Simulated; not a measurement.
# Thermal conductivity of CeO₂ at a boundary length of 100 nm: one mean free path against the full spectrum

Thin ceria films and narrow ceria channels are used for their oxygen-ion conduction, which depends steeply on temperature. To judge how warm such a channel runs, I need its lattice conductivity at its real size, not that of a large crystal. I want to know how much a boundary length of 100 nm takes away, and whether a single mean free path is enough to find out. A full calculation with boundary scattering serves as the check.

## The rule for one phonon mode

In the relaxation-time picture each mode carries heat independently:

κ = Σ C v Λ / 3

Here C is the mode's heat capacity per volume, v its speed and Λ its mean free path. The factor 1/3 is the average over directions, which suits a cubic crystal.

A diffuse wall stops a phonon after a distance of about L, so I add a scattering rate v/L to the internal rate v/Λ. Adding rates is Matthiessen's rule, and it assumes that the two kinds of scattering act independently. The path becomes

Λ′ = Λ / (1 + Λ/L)

and the mode's part of κ shrinks by the factor 1/(1 + Λ/L). For a round wire with fully diffuse walls, L is the diameter (Casimir's result). For a fine-grained film I take L as roughly the grain size, which is less certain because grain boundaries let some phonons through.

| quantity | symbol | value | unit | origin |
| --- | --- | --- | --- | --- |
| bulk conductivity at 300 K, population part, a third of the trace | κ_0 | 15.87 | W/(m K) | computed [1] |
| mean free path below which half of κ is carried | Λ_1/2 | 15.1 | nm | computed [1] |
| boundary length | L | 100 | nm | setting of the run |
| length of a round wire of diameter L, heated at one end and cooled at the other | ℓ | 500 | nm | chosen condition |
| power | P | 10 | µW | chosen condition |

[1] Computed: unnamed code, plane waves and PAW, PBEsol, three-phonon and isotope scattering, relaxation-time approximation, summed on a 19×19×19 mesh of wave vectors.

The bulk values are computed, not measured. The starting structure of one or more of the runs came from the Crystallography Open Database.

## One path for all phonons

The quickest estimate gives every phonon the median path Λ½, below which half of the heat is carried:

κ_grey = κ₀ / (1 + Λ½/L) = 15.87 / (1 + 15.1/100) = 13.8 W/(m K)

This treats the walls as a small correction, since the median path is far shorter than L. The doubt is whether the median can stand for the long paths, which the walls cut hardest.

## The spectrum of paths

To settle that, I divide the cumulative curve F(Λ) into half decades and apply the factor at the geometric middle of each. The first and last bins are open, so I give them the middles they would have as ordinary half decades.

Share of κ₀ carried by phonons in each half decade of mean free path (from the cumulative curve), and its suppression 1/(1 + Λ/L) at the geometric middle (computed: unnamed code, plane waves and PAW, PBEsol, three-phonon and isotope scattering, relaxation-time approximation, summed on a 19×19×19 mesh of wave vectors):

| from (nm) | to (nm) | share | Λ (nm) | 1/(1 + Λ/L) | product |
| --- | --- | --- | --- | --- | --- |
| 0 | 1.00 | 0.007 | 0.562 | 0.9944 | 0.0070 |
| 1.00 | 3.16 | 0.101 | 1.78 | 0.9825 | 0.0992 |
| 3.16 | 10.0 | 0.317 | 5.62 | 0.9468 | 0.3001 |
| 10.0 | 31.6 | 0.194 | 17.8 | 0.8489 | 0.1647 |
| 31.6 | 100 | 0.202 | 56.2 | 0.6402 | 0.1293 |
| 100 | 316 | 0.115 | 178 | 0.3597 | 0.0414 |
| 316 | end | 0.064 | 562 | 0.1511 | 0.0097 |
| sum |  | 1.000 |  |  | 0.7514 |

The choice for the last bin matters little: it contributes only 0.0097 to the sum, and no other middle within its range would move the sum by more than about 0.01.

κ_spec = κ₀ Σ ΔFᵢ / (1 + Λᵢ/L) = 15.87 × 0.7514 = 11.9 W/(m K)

Paths longer than 100 nm carry only about 18 % of the bulk conductivity (the last two shares in the table), yet they account for about half of the loss.

I can also ask which single path would have given this answer, by solving 1/(1 + Λ_eff/L) = 0.7514:

Λ_eff = L (1/0.7514 − 1) = 100 × (1/0.7514 − 1) = 33.1 nm

That is more than twice the median.

## Heating of the channel

I take a round wire of diameter 100 nm and length 500 nm, with 10 µW entering at one end and leaving at the other. Fourier's law is defensible along the wire because the walls keep every Λ′ below 100 nm, a fifth of the length.

ΔT = P ℓ / (κ_spec π L²/4)

ΔT = 10×10⁻⁶ × 500×10⁻⁹ / (11.9 × π × (100×10⁻⁹)² / 4) = 53.5 K

The units are W m / (W m⁻¹ K⁻¹ m²) = K. Since ΔT goes as 1/κ, the bulk conductivity would have given

ΔT_bulk = 53.5 × 0.7514 = 40.2 K

The walls therefore add about 13 K. Contact resistance would add more. If the cold end is at 300 K, the wire is on average nearly 30 K warmer than the temperature at which κ was computed; stronger phonon–phonon scattering would then raise ΔT by several percent.

| step | symbol | value | unit |
| --- | --- | --- | --- |
| conductivity with the one path Λ½ | κ_grey | 13.8 | W/(m K) |
| conductivity from the spectrum | κ_spec | 11.9 | W/(m K) |
| single path that would give the same result at this size | Λ_eff | 33.1 | nm |
| temperature difference | ΔT | 53.5 | K |
| the same with the bulk conductivity | ΔT_bulk | 40.2 | K |

## Against the full calculation

| quantity | model | reference value | unit | model less reference |
| --- | --- | --- | --- | --- |
| conductivity, one path | 13.8 | 11.9 (a) | W/(m K) | +1.90 (+16.0 %) |
| conductivity, binned spectrum | 11.9 | 11.9 (a) | W/(m K) | 0 (+0.0 %) |

(a) Full calculation: unnamed code, plane waves and PAW, PBEsol, three-phonon and isotope scattering, relaxation-time approximation, summed on a 19×19×19 mesh of wave vectors, a boundary rate v/L added to every mode.

The reference adds the same boundary rate to every mode, so the agreement of the binned sum shows only that my bins are fine enough. It does not test the wall model or the heating figures.

The one-path result is the informative one. It is 16 % too high, which sounds tolerable, but it predicts a fall of 2.07 W/(m K) where the spectrum gives 3.97 W/(m K). It misses nearly half of the effect I set out to estimate.

The run's other boundary lengths show how this error changes with size.

The run's values at all its boundary lengths, 300 K (computed: unnamed code, plane waves and PAW, PBEsol, three-phonon and isotope scattering, relaxation-time approximation, summed on a 19×19×19 mesh of wave vectors):

| L (nm) | κ (W/(m K)) | one-path model |
| --- | --- | --- |
| 10 | 6.44 | 6.32 |
| 30 | 9.24 | 10.6 |
| 300 | 13.8 | 15.1 |
| 1000 | 15.0 | 15.6 |
| 10000 | 15.8 | 15.8 |
| 100000 | 15.9 | 15.9 |

The pattern follows from the suppression factor. When L is much longer than the paths that matter, the fractional loss is the average of Λ divided by L, and the long tail lifts that average well above the median. When L is much shorter than the paths, κ tends to κ₀L times the average of 1/Λ, which favours the short paths, and the one-path model falls too low. Its near hit at 10 nm lies close to the crossing between these two errors. No single path can therefore serve at all sizes.

## How far I trust the numbers

The bulk values rest on computed phonon lifetimes, and nothing here measures their error. An error common to all of them changes κ in the wire by somewhat less than it changes κ₀, because the wall rate stays fixed. If the lifetimes were all off by 20 %, ΔT would be off by about 10 K; the ratio to the bulk value would change less.

The boundary length is the other doubt, above all in a film. If L were wrong by a factor of about three either way, the table puts κ between 9.24 and 13.8 W/(m K). Partly specular walls would act like a longer L.

Real ceria also readily loses oxygen, and the vacancies and any dopants scatter phonons. This lowers κ, but it hits short-wave phonons hardest and leaves more of the heat to long paths. The fractional loss at the walls could then be larger than in the perfect crystal computed here.

## What the miss says about ceria

At 100 nm and 300 K the conductivity falls by about a quarter, and the temperature difference across the channel rises by about a third. In a hotter channel the phonons scatter one another more often, so the walls take a smaller share. The one-path model misses much of this because heat in CeO₂ is spread over more than two decades of mean free path. The largest single share travels only 3–10 nm between collisions and hardly notices the walls, while a minority with paths above 100 nm is cut severely. The full calculation shows that the long paths belong to low-frequency acoustic phonons, while optical phonons and acoustic phonons of higher frequency typically travel only a few nanometres.

Wall times in the study that this comes from, which may hold more runs than are used here (PBEsol, CeO2, cutoff 420 eV), all on 16 threads of Arm Neoverse N1, shared host:

| run | atoms | k-mesh | q-mesh | third-order supercell | dense mesh | wall time |
| --- | --- | --- | --- | --- | --- | --- |
| cell relaxation | 3 | 10×10×10 | – | – | – | 2.5 s |
| cell relaxation | 3 | 12×12×12 | – | – | – | 2.7 s |
| finite-displacement phonons and thermal conductivity | 3 in the unit cell | 6×6×6 | 6×6×6 | 3×3×3 | 19×19×19 | 29 min |
